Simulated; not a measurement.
# TiO2 (Rutile): a sound gap and some common mistakes, part 2 of 2

How do typical input mistakes show in the output? The test case is TiO2 (Rutile).

DFT, r2SCAN, plane waves, PAW.

So far. Step 2 (The sound run: r2SCAN bands): The gap is direct, at Γ.

**4. Faulty input 2**

The input, input.yaml:

```yaml
crystal:
  lattice:
    - [4.5922, 0.0, 0.0]
    - [0.0, 4.5922, 0.0]
    - [0.0, 0.0, 2.9574]
  atoms:
    - { symbol: Ti, position: [0.0, 0.0, 0.0] }
    - { symbol: Ti, position: [0.5, 0.5, 0.5] }
    - { symbol: O, position: [0.30496, 0.30496, 0.0] }
    - { symbol: O, position: [0.19504, 0.80496, 0.5] }
    - { symbol: O, position: [0.69504, 0.69504, 0.0] }
    - { symbol: O, position: [0.80496, 0.19504, 0.5] }
kpoints:
  mp_grid: { grid: [6, 6, 8] }
  band_path:
    path:
      - [0.0, 0.0, 0.0]
      - [0.0, 0.5, 0.0]
      - [0.5, 0.5, 0.0]
      - [0.0, 0.0, 0.5]
      - [0.0, 0.5, 0.5]
      - [0.5, 0.5, 0.5]
    npoints: 1
hamiltonian:
  xc: r2scan
scf:
  occupations: { method: fermi_dirac, width: 0.02 }
  n_extra_bands: 6
  max_iter: 60
output:
  eigenvalues: true
  forces: true
  stress: true
  write_density: true
  write_potential: true
  elf: true
  volumetric_format: npy
basis:
  ecutwfc: 80
```

Command:

```
> dft run input.yaml --threads 3 --pin off --max-ram 92160MiB --backend cuda --events-out ev --progress --plain --runs-dir out --devices 1 --max-vram 13GiB
```

Numbers of over 12 decimals in the logs are rounded to 6 here.

Output:

```text
Warning: basis.ecutwfc = 80 eV is below the records' recommended 500 eV, and the density's cutoff is lower with it unless basis.ecutrho_ratio is high enough to keep the records' density cutoff: compare with a run at a higher cutoff
[...]
GPUs: using 1 of 1 available (devices: 1).
[...]
GPU FFT provider: cuFFT
GPU libraries: cuBLAS 13.8.2, cuFFT 12.4.0, cuSOLVER 12.3.4
Crystal: 6 atoms, lattice volume = 62.367 Å³
Basis set: ecut = 80 eV, 97 PW (Γ), exchange–correlation on 60×60×36 points (64 copies of the dense FFT grid, shifted against one another)
Bands: 30, of which v1, the nominal top of the filled ones, is band 24 counted from 1 (23 counted from 0)
Symmetry: 16 space group operations
[...]
k-points: 50 of 288
[...]
GPU buffer pool allocated for 2025 grid points (all kernels)
GPU transforms: local potential and band sums: the whole-box path, slower on large boxes, on 15×15×9 (no pruned transform is built for box sides of 9 points)
[...]
SCF iter   1: F=—  HF=-6905.797758 eV  |F-HF|=—  |Δ(HF+E_count)|=         —  Δρ=7.88e-1  dr2=2.38e2  dr2_τ=2.40e1  ethr=1.77e-3  ⟨swp⟩=4.6  Hψ=8526  notcnv=0
[...]
SCF iter   9: F=-6748.262774 eV  HF=-6748.262774 eV  |F-HF|=1.46e-11  |Δ(HF+E_count)|=   2.14e-9  Δρ=1.20e-6  dr2=8.76e-10  dr2_τ=4.35e-11  ethr=3.53e-11  ⟨swp⟩=4.5  Hψ=6937  notcnv=0
SCF 1 converged in 9 iterations: F = -6748.262774 eV  dr2 = 8.76e-10
[...]
NSCF: frozen V_eff on 6 k-points
SCF converged after 9 iterations
Free energy (F): -6748.262774 eV
[...]
Internal energy: -6748.262036 eV  (E = F + TS)
E sigma→0 (E₀):  -6748.262405 eV
Entropy (-TS):   -0.000738 eV (-0.123 meV/atom)
Fermi energy:    17.101719 eV
[...]
--- Forces (eV/Å), atoms counted from 1 ---
  atom   1  Ti     0.00000000    -0.00000000     0.00000000
  atom   2  Ti     0.00000000     0.00000000     0.00000000
  atom   3  O      2.23979815     2.23979815     0.00000000
  atom   4  O     -2.23979815     2.23979815     0.00000000
  atom   5  O     -2.23979815    -2.23979815     0.00000000
  atom   6  O      2.23979815    -2.23979815     0.00000000
  max |Σ_I F_I| component: 4.44e-16 eV/Å
--- Stress (GPa, compression-positive) ---
     -129.952460       0.000000       0.000000
        0.000000    -129.952460       0.000000
        0.000000       0.000000    -145.101524
  P = ⅓ Tr σ = -135.0021 GPa (-1350.021 kbar)
--- Band table (eV; the first three rows and the last of 50) ---
  k-point 0: bands = [... 20 lower, 14.9885, 15.4757, 16.7538, 16.7538, 17.4963, 18.2085, 18.8608, 19.8542, ... 2 higher]
  k-point 1: bands = [... 20 lower, 11.4812, 13.7751, 13.7751, 17.1490, 18.0845, 18.4747, 19.1474, 19.2023, ... 2 higher]
  k-point 2: bands = [... 20 lower, 11.7690, 12.4278, 12.4278, 16.8661, 17.5991, 19.0101, 20.4420, 21.6255, ... 2 higher]
  k-point 49: bands = [... 20 lower, 12.9684, 12.9684, 16.9147, 16.9147, 20.9338, 20.9338, 21.1932, 21.1932, ... 2 higher]
```

The job ended after 7.5 s (1 × NVIDIA H100 80GB HBM3 (shared by 6 runs) with 3 threads of AMD EPYC 7R13 (Zen 3), shared host; peak memory 0.94 GiB).

It printed:

| Property | Result |
| --- | --- |
| Fermi energy | 17.10 eV |
| pressure | -135.0 GPa |
| gap | -0.5688 eV |
| least direct gap | 0.5380 eV |

What is wrong here?

The run ended normally, though the input holds a fault or crude settings.

The fault: cutoff far too low. The basis can't hold the pseudo-orbitals, so levels and energy are far off. The gap by band count reads -0.57 eV (the bands overlap) against 2.23 eV.

**5. Faulty input 3**

The input, input.yaml:

```yaml
crystal:
  lattice:
    - [4.5922, 0.0, 0.0]
    - [0.0, 4.5922, 0.0]
    - [0.0, 0.0, 2.9574]
  atoms:
    - { symbol: Ti, position: [0.0, 0.0, 0.0] }
    - { symbol: Ti, position: [0.5, 0.5, 0.5] }
    - { symbol: O, position: [0.30496, 0.30496, 0.0] }
    - { symbol: O, position: [0.19504, 0.80496, 0.5] }
    - { symbol: O, position: [0.69504, 0.69504, 0.0] }
    - { symbol: O, position: [0.80496, 0.19504, 0.5] }
kpoints:
  mp_grid: { grid: [6, 6, 8] }
hamiltonian:
  xc: hse
scf:
  occupations: { method: fixed }
  n_extra_bands: 6
output:
  eigenvalues: true
  forces: true
  stress: true
```

Command:

```
> dft run input.yaml --threads 3 --pin off --max-ram 92160MiB --backend cpu --events-out ev --progress --plain --runs-dir out
```

Output:

```text
Error: YAML parse error: error: line 16 column 7: hamiltonian.xc: unknown variant `hse`, expected one of `lda`, `lda-pw`, `pw92`, `pbe`, `pbesol`, `rpbe`, `revpbe`, `blyp`, `pbe0`, `revpbe0`, `b3lyp`, `b3lyp5`, `hse06`, `wpbeh`, `hiss`, `lc_wpbe`, `cam_b3lyp`, `hf`, `r2scan`, `r2scanh`, `r2scan0`, `r2scan50`
  --> <input>:16:7
   |
14 |   mp_grid: { grid: [6, 6, 8] }
15 | hamiltonian:
16 |   xc: hse
   |       ^ hamiltonian.xc: unknown variant `hse`, expected one of `lda`, `lda-pw`, `pw92`, `pbe`, `pbesol`, `rpbe`, `revpbe`, `blyp`, `pbe0`, `revpbe0`, `b3lyp`, `b3lyp5`, `hse06`, `wpbeh`, `hiss`, `lc_wpbe`, `cam_b3lyp`, `hf`, `r2scan`, `r2scanh`, `r2scan0`, `r2scan50`
17 | scf:
18 |   occupations: { method: fixed }
   |
```

The job ended after 0.04 s (3 threads; peak memory 0.026 GiB).

**Question.** What is wrong here?

The run ended with an error.

The program's message: “Error: YAML parse error: error: line 16 column 7: hamiltonian.xc: unknown variant `hse`, expected one of `lda`, `lda-pw`, `pw92`, `pbe`, `pbesol`, `rpbe`, `revpbe`, `blyp`, `pbe0`, `revpbe0`, `b3lyp`, …”

The fault: a key or word of another program. The word belongs to another program; here the wavefunction cutoff is basis.ecutwfc, the mesh kpoints.mp_grid and the screened hybrid hse06.

**6. Faulty input 4**

input.yaml, as its differences from that of step 5:

```diff
@@ -13,7 +13,7 @@
 kpoints:
-  mp_grid: { grid: [6, 6, 8] }
+  mp_grid: { grid: [1, 1, 1] }
 hamiltonian:
-  xc: hse
+  xc: r2scan
 scf:
-  occupations: { method: fixed }
+  occupations: { method: fermi_dirac, width: 0.02 }
   n_extra_bands: 6
```

Command:

```
> dft run input.yaml --threads 3 --pin off --max-ram 92160MiB --backend cuda --events-out ev --progress --plain --runs-dir out --devices 1 --max-vram 13GiB
```

Output:

```text
[...]
GPUs: using 1 of 1 available (devices: 1).
[...]
GPU FFT provider: cuFFT
GPU libraries: cuBLAS 13.8.2, cuFFT 12.4.0, cuSOLVER 12.3.4
Crystal: 6 atoms, lattice volume = 62.367 Å³
Basis set: ecut = 500 eV, 1559 PW (Γ), exchange–correlation on 144×144×96 points (64 copies of the dense FFT grid, shifted against one another)
Bands: 30, of which v1, the nominal top of the filled ones, is band 24 counted from 1 (23 counted from 0)
Symmetry: 16 space group operations
[...]
k-points: 1
[...]
GPU buffer pool allocated for 31104 grid points (all kernels)
[...]
SCF iter   1: F=—  HF=-7287.769126 eV  |F-HF|=—  |Δ(HF+E_count)|=         —  Δρ=7.87e-2  dr2=3.92e0  dr2_τ=9.29e-1  ethr=1.77e-3  ⟨swp⟩=6.0  Hψ=122  notcnv=0
[...]
SCF iter   8: F=-7286.977100 eV  HF=-7286.977100 eV  |F-HF|=1.65e-8  |Δ(HF+E_count)|=   1.78e-9  Δρ=7.83e-6  dr2=5.26e-8  dr2_τ=2.10e-9  ethr=2.08e-10  ⟨swp⟩=11.0  Hψ=127  notcnv=0
SCF 1 converged in 8 iterations: F = -7286.977100 eV  dr2 = 5.26e-8
[...]
SCF converged after 8 iterations
Free energy (F): -7286.977100 eV
[...]
Internal energy: -7286.977100 eV  (E = F + TS)
E sigma→0 (E₀):  -7286.977100 eV
Fermi energy:    10.209288 eV
[...]
--- Forces (eV/Å), atoms counted from 1 ---
  atom   1  Ti     0.00000000    -0.00000000     0.00000000
  atom   2  Ti     0.00000000     0.00000000     0.00000000
  atom   3  O      3.66654965     3.66654965     0.00000000
  atom   4  O     -3.66654965     3.66654965     0.00000000
  atom   5  O     -3.66654965    -3.66654965     0.00000000
  atom   6  O      3.66654965    -3.66654965     0.00000000
  max |Σ_I F_I| component: 2.66e-15 eV/Å
--- Stress (GPa, compression-positive) ---
        7.350600       0.000000       0.000000
        0.000000       7.350600       0.000000
        0.000000       0.000000      25.216549
  P = ⅓ Tr σ = 13.3059 GPa (133.059 kbar)
--- Band table (eV) ---
  k-point 0: bands = [... 20 lower, 8.7211, 9.0693, 9.0693, 9.4960, 10.9226, 11.2120, 11.3513, 11.4715, ... 2 higher]
```

Elapsed: 4.1 s, on 1 × NVIDIA H100 80GB HBM3 (shared by 6 runs) with 3 threads; peak memory 0.86 GiB; 3.5 s of CPU time.

It printed:

| Quantity | Value |
| --- | --- |
| Fermi energy | 10.21 eV |
| pressure | 13.31 GPa |
| gap | 1.427 eV |
| least direct gap | 1.427 eV |

Question: What is wrong here?

The run ended normally, though the input holds a fault or crude settings.

The fault: gap read at the zone centre alone. One k point gives a poor density, and only the levels at Γ. The gap by band count reads 1.43 eV against 2.23 eV.

**7. Outcome**

```
sound run                         : gap 2.23 eV
lattice typed in bohr             : not converged
cutoff far too low                : converged, gap -0.57 eV
a key or word of another program  : refused
gap read at the zone centre alone : converged, gap 1.43 eV
```

**Reading.** 2 of the 4 faulty inputs ran to the end and printed a gap: a normal exit is no proof of a sound input, and warnings, forces and pressure in the log are worth a look.

[Paths, hosts, dates, memory and timing lines, banners, echoed tables and standing remarks are left out of the program output.]

[Logs are printed without paths, hosts, clocks, repeated set-up lines and the standing remarks that a program may print on its own settings, such as how far it seeks lower states.]

[Runs of the session that timed out or met a known fault of the program may be left out.]

[Cells called generated may have been cut or substituted from an entry of the Crystallography Open Database or the Materials Project.]

[Hosts, paths, dates, database ids (printed as entryN), source tags and the programs' standing remarks are cut or masked in the printed files.]
